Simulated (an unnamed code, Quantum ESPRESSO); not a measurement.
# LiCl (P6_3mc): third-order response

Wanted: vibrational spectra of LiCl (P6_3mc) from linear and non-linear response.

Method: DFT LDA, scalar-relativistic, plane waves, PseudoDojo norm-conserving pseudopotentials, in Quantum ESPRESSO 8.0 development, patched.

## 1. The structure

The structure is hexagonal, space group P6_3mc (No. 186). The conventional cell has a = 3.925 Å, b = 3.925 Å, c = 6.357 Å, α = 90.00°, β = 90.00°, γ = 120.00°. Li has 4 Cl at 2.40 Å nearest. Nearest to Cl lie 4 Li at 2.40 Å. Farther neighbours and most contacts between anions are not listed.

Structure file:

```cif
data_structure
_symmetry_space_group_name_H-M 'P 1'
_symmetry_Int_Tables_number 1
_cell_length_a 3.9249
_cell_length_b 3.9249
_cell_length_c 6.3572
_cell_angle_alpha 90.000
_cell_angle_beta 90.000
_cell_angle_gamma 120.000
_cell_volume 84.81
loop_
_atom_site_label
_atom_site_type_symbol
_atom_site_fract_x
_atom_site_fract_y
_atom_site_fract_z
_atom_site_occupancy
Li1 Li 0.66667 0.33333 0.87602 1
Li2 Li 0.33333 0.66667 0.37602 1
Cl3 Cl 0.66667 0.33333 0.49898 1
Cl4 Cl 0.33333 0.66667 0.99898 1
```

## 2. A probe with smearing

Before anything dear is run, a loose run with smearing shows whether this is a metal and how far the cell is from rest.

Input file probe.in:

```
&CONTROL
  calculation = 'scf'
  prefix      = 'x'
  outdir      = './tmp'
  pseudo_dir  = './pseudo'
  tprnfor     = .true.
  tstress     = .true.
  verbosity   = 'high'
/
&SYSTEM
  ibrav       = 4
  celldm(1)   = 7.41695245
  celldm(3)   = 1.61970746
  nat         = 4
  ntyp        = 2
  ecutwfc     = 66.0
  occupations = 'smearing'
  smearing    = 'gaussian'
  degauss     = 0.01
/
&ELECTRONS
  conv_thr         = 1.0d-07
  mixing_beta      = 0.7
  electron_maxstep = 100
/
ATOMIC_SPECIES
 Li      6.9400  Li.upf
 Cl     35.4500  Cl.upf
ATOMIC_POSITIONS crystal
 Li     0.666666670   0.333333330   0.876017000
 Li     0.333333330   0.666666670   0.376017000
 Cl     0.666666670   0.333333330   0.498984000
 Cl     0.333333330   0.666666670   0.998984000
K_POINTS automatic
 6 6 4 0 0 0
```

The run is started by

```bash
> OMP_NUM_THREADS=1 mpirun -n 8 pw.x -nk 8 -in probe.in > probe.out
```

What it wrote:

```text
[banners, grids, parts of the stress and lines that vanish by symmetry left out]
Program PWSCF v.8.0dev
     bravais-lattice index     =            4
     lattice parameter (alat)  =       7.4170  a.u.
[...]
kinetic-energy cutoff     =      66.0000  Ry
     charge density cutoff     =     264.0000  Ry
     scf convergence threshold =      1.0E-07
[...]
Exchange-correlation= SLA-PW-NOGX-NOGC
                           (   1   4   0   0   0   0   0)
[...]
12 Sym. Ops. (no inversion) found ( 6 have fractional translation)
[...]
(     0          1          0      )
                  (     0          0          1      )
[...]
(  0.0000000  1.0000000  0.0000000 )
                  (  0.0000000  0.0000000  1.0000000 )
[...]
(     0         -1          0      )       (  0.0000000 )
[...]
(     0          0          1      )
[...]
( -0.8660254 -0.5000000  0.0000000 )
                  (  0.0000000  0.0000000  1.0000000 )
[...]
number of k points=    21  Gaussian smearing, width (Ry)=  0.0100
[...]
End of self-consistent calculation
[...]
the Fermi energy is     3.9457 ev
!    total energy              =     -94.60152878 Ry
[...]
convergence has been achieved in   6 iterations
[...]
atom    1 type  1   force =     0.00000000    0.00000000    0.00061101
     atom    2 type  1   force =     0.00000000    0.00000000    0.00061101
     atom    3 type  2   force =    -0.00000000    0.00000000   -0.00061101
     atom    4 type  2   force =     0.00000000    0.00000000   -0.00061101
[...]
Total force =     0.001222     Total SCF correction =     0.000002
[...]
total   stress  (Ry/bohr**3)                   (kbar)     P=      -28.53
[...]
XML data file, charge density, pseudopotentials, collected wavefunctions

   JOB DONE.
```

The job ended after 3.2 s (8 MPI ranks of Arm Neoverse V2, shared host; 25 s of CPU time).

Read from the output:

* volume per atom: 21.20 Å³
* pressure: -2.853 GPa
* gap on the k-mesh: 5.518 eV

A gap of 5.5 eV opens on this mesh, so the crystal is taken as an insulator; the start stands at -2.9 GPa.

## 3. Relaxation

Frequencies change by per cents with a per cent of volume, so the structure is first brought to rest at this level of theory.

Input file relax.in:

```
&CONTROL
  calculation   = 'vc-relax'
  prefix        = 'x'
  outdir        = './tmp'
  pseudo_dir    = './pseudo'
  tprnfor       = .true.
  tstress       = .true.
  forc_conv_thr = 2.0d-05
  etot_conv_thr = 1.0d-07
  nstep         = 40
/
&SYSTEM
  ibrav       = 4
  celldm(1)   = 7.41695245
  celldm(3)   = 1.61970746
  nat         = 4
  ntyp        = 2
  ecutwfc     = 66.0
  occupations = 'fixed'
  nbnd        = 12
/
&ELECTRONS
  conv_thr         = 1.0d-11
  mixing_beta      = 0.7
  electron_maxstep = 100
/
&IONS
/
&CELL
  press_conv_thr = 0.2
/
ATOMIC_SPECIES
 Li      6.9400  Li.upf
 Cl     35.4500  Cl.upf
ATOMIC_POSITIONS crystal
 Li     0.666666670   0.333333330   0.876017000
 Li     0.333333330   0.666666670   0.376017000
 Cl     0.666666670   0.333333330   0.498984000
 Cl     0.333333330   0.666666670   0.998984000
K_POINTS automatic
 6 6 4 0 0 0
```

The run is started by

```bash
> OMP_NUM_THREADS=1 mpirun -n 8 pw.x -nk 8 -in relax.in > relax.out
```

What it wrote:

```text
[banners, grids, parts of the stress and lines that vanish by symmetry left out]
[banner, memory and clock lines left out]
Program PWSCF v.8.0dev

[...]
kinetic-energy cutoff     =      66.0000  Ry
     charge density cutoff     =     264.0000  Ry
     scf convergence threshold =      1.0E-11
[...]
energy convergence thresh.=      1.0E-07
     force convergence thresh. =      2.0E-05
     press convergence thresh. =      2.0E-01
     Exchange-correlation= SLA-PW-NOGX-NOGC
                           (   1   4   0   0   0   0   0)
[...]
12 Sym. Ops. (no inversion) found ( 6 have fractional translation)
[...]
number of k points=    21
[...]
End of self-consistent calculation
[...]
highest occupied, lowest unoccupied level (ev):    -0.6964    4.8214
!    total energy              =     -94.60152878 Ry
[...]
convergence has been achieved in  10 iterations
[...]
atom    1 type  1   force =    -0.00000000   -0.00000000    0.00060985
     atom    2 type  1   force =     0.00000000   -0.00000000    0.00060985
     atom    3 type  2   force =     0.00000000   -0.00000000   -0.00060985
     atom    4 type  2   force =     0.00000000    0.00000000   -0.00060985
     Total force =     0.001220     Total SCF correction =     0.000000
[...]
total   stress  (Ry/bohr**3)                   (kbar)     P=      -28.58
[...]
number of bfgs steps    =   0
[...]
CELL_PARAMETERS (alat=  7.41695245)
[...]
ATOMIC_POSITIONS (crystal)
Li               0.6666666700        0.3333333300        0.8760677648
Li               0.3333333300        0.6666666700        0.3760677648
Cl               0.6666666700        0.3333333300        0.4989332352
Cl               0.3333333300        0.6666666700        0.9989332352
[...]
New effective cutoffs (rho, wfc):  266.52   66.67
[...]
End of self-consistent calculation
[...]
highest occupied, lowest unoccupied level (ev):    -0.6011    4.9637
!    total energy              =     -94.60306367 Ry
[...]
convergence has been achieved in   6 iterations
[...]
atom    1 type  1   force =    -0.00000000    0.00000000    0.00060617
     atom    2 type  1   force =    -0.00000000   -0.00000000    0.00060617
     atom    3 type  2   force =     0.00000000   -0.00000000   -0.00060617
     atom    4 type  2   force =     0.00000000    0.00000000   -0.00060617
     Total force =     0.001212     Total SCF correction =     0.000001
[...]
total   stress  (Ry/bohr**3)                   (kbar)     P=      -25.70
[...]
number of bfgs steps    =   1
[...]
WARNING: bfgs curvature condition failed, Theta= 0.898
[...]
CELL_PARAMETERS (alat=  7.41695245)
[...]
ATOMIC_POSITIONS (crystal)
[...]
New effective cutoffs (rho, wfc):  270.62   67.69
[...]
End of self-consistent calculation
[...]
highest occupied, lowest unoccupied level (ev):    -0.4541    5.1827
!    total energy              =     -94.60501849 Ry
[...]
convergence has been achieved in   7 iterations
[...]
atom    1 type  1   force =     0.00000000    0.00000000    0.00059780
     atom    2 type  1   force =    -0.00000000    0.00000000    0.00059780
     atom    3 type  2   force =    -0.00000000   -0.00000000   -0.00059780
     atom    4 type  2   force =     0.00000000   -0.00000000   -0.00059780
     Total force =     0.001196     Total SCF correction =     0.000002
[...]
total   stress  (Ry/bohr**3)                   (kbar)     P=       -0.07
[...]
number of bfgs steps    =  12
[...]
highest occupied, lowest unoccupied level (ev):     0.1796    6.0415
!    total energy              =     -94.60834145 Ry
[...]
convergence has been achieved in   6 iterations
[...]
Total force =     0.000170     Total SCF correction =     0.000000
[...]
total   stress  (Ry/bohr**3)                   (kbar)     P=       -0.01
[...]
number of bfgs steps    =  13
[...]
highest occupied, lowest unoccupied level (ev):     0.1803    6.0419
!    total energy              =     -94.60834151 Ry
[...]
convergence has been achieved in   5 iterations
[...]
Total force =     0.000148     Total SCF correction =     0.000000
[...]
total   stress  (Ry/bohr**3)                   (kbar)     P=       -0.00
[...]
number of bfgs steps    =  14
[...]
New effective cutoffs (rho, wfc):  292.44   73.11
[...]
highest occupied, lowest unoccupied level (ev):     0.1808    6.0423
!    total energy              =     -94.60834160 Ry
[...]
convergence has been achieved in   6 iterations
[...]
Total force =     0.000072     Total SCF correction =     0.000000
[...]
total   stress  (Ry/bohr**3)                   (kbar)     P=        0.01
[...]
number of bfgs steps    =  15
[...]
CELL_PARAMETERS (alat=  7.41695245)
[...]
ATOMIC_POSITIONS (crystal)
[...]
New effective cutoffs (rho, wfc):  292.44   73.11
[...]
End of self-consistent calculation
[...]
highest occupied, lowest unoccupied level (ev):     0.1804    6.0422
!    total energy              =     -94.60834162 Ry
[...]
convergence has been achieved in   5 iterations
[...]
atom    1 type  1   force =    -0.00000000   -0.00000000   -0.00000377
     atom    2 type  1   force =    -0.00000000   -0.00000000   -0.00000377
     atom    3 type  2   force =     0.00000000    0.00000000    0.00000377
     atom    4 type  2   force =    -0.00000000   -0.00000000    0.00000377
     Total force =     0.000008     Total SCF correction =     0.000000
[...]
total   stress  (Ry/bohr**3)                   (kbar)     P=        0.01
[...]
bfgs converged in  17 scf cycles and  16 bfgs steps
[...]
End of BFGS Geometry Optimization
     Final enthalpy           =     -94.6083416203 Ry
     File ./tmp/x.bfgs deleted, as requested
[...]
CELL_PARAMETERS (alat=  7.41695245)
[...]
ATOMIC_POSITIONS (crystal)
[...]
Cl               0.6666666700        0.3333333300        0.4961061074
Cl               0.3333333300        0.6666666700        0.9961061074
[...]
Final scf calculation at the relaxed structure.
[...]
kinetic-energy cutoff     =      66.0000  Ry
     charge density cutoff     =     264.0000  Ry
     scf convergence threshold =      1.0E-13
[...]
press convergence thresh. =      2.0E-01
     Exchange-correlation= SLA-PW-NOGX-NOGC
                           (   1   4   0   0   0   0   0)
[...]
12 Sym. Ops. (no inversion) found ( 6 have fractional translation)
[...]
number of k points=    21
[...]
End of self-consistent calculation
[...]
highest occupied, lowest unoccupied level (ev):     0.1804    6.0423
!    total energy              =     -94.60801020 Ry
[...]
convergence has been achieved in  11 iterations
[...]
atom    1 type  1   force =    -0.00000000    0.00000000   -0.00000338
     atom    2 type  1   force =    -0.00000000   -0.00000000   -0.00000338
     atom    3 type  2   force =     0.00000000    0.00000000    0.00000338
     atom    4 type  2   force =     0.00000000    0.00000000    0.00000338
     Total force =     0.000007     Total SCF correction =     0.000000
[...]
total   stress  (Ry/bohr**3)                   (kbar)     P=       -1.26
[...]
XML data file, charge density, pseudopotentials, collected wavefunctions
```

Wall time 36 s (8 MPI ranks).

Relaxation path:

| step | energy less that of the first step (eV) | largest force (eV/Å) | pressure (GPa) | volume (Å³) |
| --- | --- | --- | --- | --- |
| 1 | 0.0000 | 0.0157 | -2.86 | 84.81 |
| 2 | -0.0209 | 0.0156 | -2.57 | 83.58 |
| 3 | -0.0475 | 0.0154 | -2.10 | 81.76 |
| 4 | -0.0762 | 0.0149 | -1.32 | 79.10 |
| 5 | -0.0919 | 0.0141 | 0.08 | 75.25 |
| 6 | -0.0920 | 0.0136 | 0.00 | 75.46 |
| 7 | -0.0920 | 0.0130 | -0.01 | 75.49 |
| 8 | -0.0921 | 0.0118 | -0.02 | 75.52 |
| 9 | -0.0922 | 0.0104 | -0.03 | 75.52 |
| 10 | -0.0923 | 0.0086 | -0.03 | 75.52 |
| 11 | -0.0924 | 0.0061 | -0.02 | 75.51 |
| 12 | -0.0926 | 0.0030 | -0.02 | 75.49 |
| 13 | -0.0927 | 0.0010 | -0.01 | 75.46 |
| 14 | -0.0927 | 0.0022 | 0.00 | 75.44 |
| 15 | -0.0927 | 0.0019 | 0.00 | 75.44 |
| 16 | -0.0927 | 0.0009 | 0.00 | 75.44 |
| 17 | -0.0927 | 0.0001 | 0.00 | 75.44 |
| 18 | -0.0882 | 0.0001 | -0.13 | 75.44 |

| conventional cell, symmetrised | before | after | change |
| --- | --- | --- | --- |
| a (Å) | 3.925 | 3.798 | -3.2 % |
| b (Å) | 3.925 | 3.798 | -3.2 % |
| c (Å) | 6.357 | 6.038 | -5.0 % |
| volume (Å³/atom) | 21.20 | 18.86 | -11.1 % |

The atoms that moved most (Å, as changes of fractional coordinates times the final cell):

| atom | dx | dy | dz | length |
| --- | --- | --- | --- | --- |
| Li1 | 0.000 | 0.000 | 0.017 | 0.017 |
| Li2 | 0.000 | 0.000 | 0.017 | 0.017 |
| Cl3 | 0.000 | 0.000 | -0.017 | 0.017 |
| Cl4 | 0.000 | 0.000 | -0.017 | 0.017 |

The relaxed structure:

```
CELL_PARAMETERS angstrom
3.79826 0.00000 0.00000
-1.89913 3.28939 0.00000
0.00000 0.00000 6.03784
ATOMIC_POSITIONS crystal
Li 0.66667 0.33333 0.87889
Li 0.33333 0.66667 0.37889
Cl 0.66667 0.33333 0.49611
Cl 0.33333 0.66667 0.99611
```

The last row of the table of steps is pw.x's closing run on a basis chosen anew for the final cell, so its energy can jump.

Numbers from this step:

```
volume per atom   : 18.86 Å³
pressure          : -0.126 GPa
gap on the k-mesh : 5.862 eV
```

The volume changes by -11.1 % from the cell with which this run began.

## 4. Ground state

The response is built on this ground state, so it is converged far tighter than an energy would need. With a gap, occupations are fixed, which also allows the response to an electric field.

Input file scf.in:

```
&CONTROL
  calculation = 'scf'
  prefix      = 'x'
  outdir      = './tmp'
  pseudo_dir  = './pseudo'
  tprnfor     = .true.
  tstress     = .true.
/
&SYSTEM
  ibrav       = 4
  celldm(1)   = 7.17766382
  celldm(3)   = 1.58963566
  nat         = 4
  ntyp        = 2
  ecutwfc     = 66.0
  occupations = 'fixed'
  nbnd        = 12
/
&ELECTRONS
  conv_thr         = 1.0d-12
  mixing_beta      = 0.7
  electron_maxstep = 100
/
ATOMIC_SPECIES
 Li      6.9400  Li.upf
 Cl     35.4500  Cl.upf
ATOMIC_POSITIONS crystal
 Li     0.666666667   0.333333333   0.878894893
 Li     0.333333333   0.666666667   0.378894893
 Cl     0.666666667   0.333333333   0.496106107
 Cl     0.333333333   0.666666667   0.996106107
K_POINTS automatic
 6 6 4 0 0 0
```

The run is started by

```bash
> OMP_NUM_THREADS=1 mpirun -n 8 pw.x -nk 8 -in scf.in > scf.out
```

What it wrote:

```text
[banners, grids, parts of the stress and lines that vanish by symmetry left out]
[banner, memory and clock lines left out]
Program PWSCF v.8.0dev

[...]
kinetic-energy cutoff     =      66.0000  Ry
     charge density cutoff     =     264.0000  Ry
     scf convergence threshold =      1.0E-12
[...]
Exchange-correlation= SLA-PW-NOGX-NOGC
                           (   1   4   0   0   0   0   0)
[...]
12 Sym. Ops. (no inversion) found ( 6 have fractional translation)
[...]
number of k points=    21
[...]
End of self-consistent calculation
[...]
highest occupied, lowest unoccupied level (ev):     0.1804    6.0423
!    total energy              =     -94.60801020 Ry
[...]
convergence has been achieved in  10 iterations
[...]
atom    1 type  1   force =     0.00000000    0.00000000   -0.00000334
     atom    2 type  1   force =     0.00000000   -0.00000000   -0.00000334
     atom    3 type  2   force =     0.00000000   -0.00000000    0.00000334
     atom    4 type  2   force =     0.00000000   -0.00000000    0.00000334
     Total force =     0.000007     Total SCF correction =     0.000000
[...]
total   stress  (Ry/bohr**3)                   (kbar)     P=       -1.26
[...]
XML data file, charge density, pseudopotentials, collected wavefunctions
```

Elapsed: 3.8 s, on 8 MPI ranks; 29 s of CPU time.

The cell stands at -0.13 GPa, close enough for phonons.

(Part 1 of 3 ends here.)

[Host names and launcher messages were left out of these logs when they were recorded.]

[Logs are printed without paths, hosts, clocks, repeated set-up lines and the standing remarks that a program may print on its own settings, such as how far it seeks lower states.]

[Hosts, paths, dates, database ids (printed as entryN), source tags and the programs' standing remarks are cut or masked in the printed files.]
